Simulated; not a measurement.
Computed results, one entry a study.

```
! title: In2Pt (Damiaoite, Fm-3m): from the cell to its phonons
! method: DFT PBEsol, scalar-relativistic, plane waves, PAW; PAW set soft_1
! program: unnamed code
! settings of one run: cutoff 420 eV, 12×12×12 k-mesh, 4×4×4 q-mesh, Methfessel-Paxton occupations, smearing width 0.2 eV, PAW set soft 1
! cost: 4 runs, 13 min in all on 4 threads of Arm Neoverse V1, shared host (the runs of this entry)
! notes: The program’s warnings: phonon interpolation lacks quadrupole term. With no gap, or one that is small against the smearing, the frequencies hang on the k mesh and the smearing, most of all near Kohn anomalies. Spin-orbit coupling is left out, which can matter for the heavy elements here. The PAW files were made for PBE and serve the other functionals too. These are harmonic frequencies at zero temperature: anharmonic shifts, linewidths and thermal expansion are left out.
! space group after relaxation (within 0.01 Å): Fm-3m
! volume per atom: 21.6 Å³
! electronic character: no gap on this mesh
! highest optical mode at the zone centre (no LO-TO term): 139 cm⁻¹
! lowest optical zone-centre mode: 137 cm⁻¹
! lowest mode on the q mesh (acoustic modes at Γ apart): 34.0 cm⁻¹
! highest frequency on the path or at a solved wavevector: 169 cm⁻¹
! zero-point energy per atom: 20.7 meV
! heat capacity at 300 K: 24.3 J/(mol atoms K)
! vibrational entropy at 300 K: 42.9 J/(mol atoms K)
! Debye temperature (second moment): 219 K
! imaginary modes on the 4×4×4 q mesh: none
CELL_PARAMETERS angstrom
0.00000 3.18574 3.18574
3.18574 0.00000 3.18574
3.18574 3.18574 0.00000
ATOMIC_POSITIONS crystal
In 0.25000 0.25000 0.25000
In 0.75000 0.75000 0.75000
Pt 0.00000 0.00000 0.00000
```

[Logs are printed without paths, hosts, clocks, repeated set-up lines and the standing remarks that a program may print on its own settings, such as how far it seeks lower states.]

[Hosts, paths, dates, database ids (printed as entryN), source tags and the programs' standing remarks are cut or masked in the printed files.]
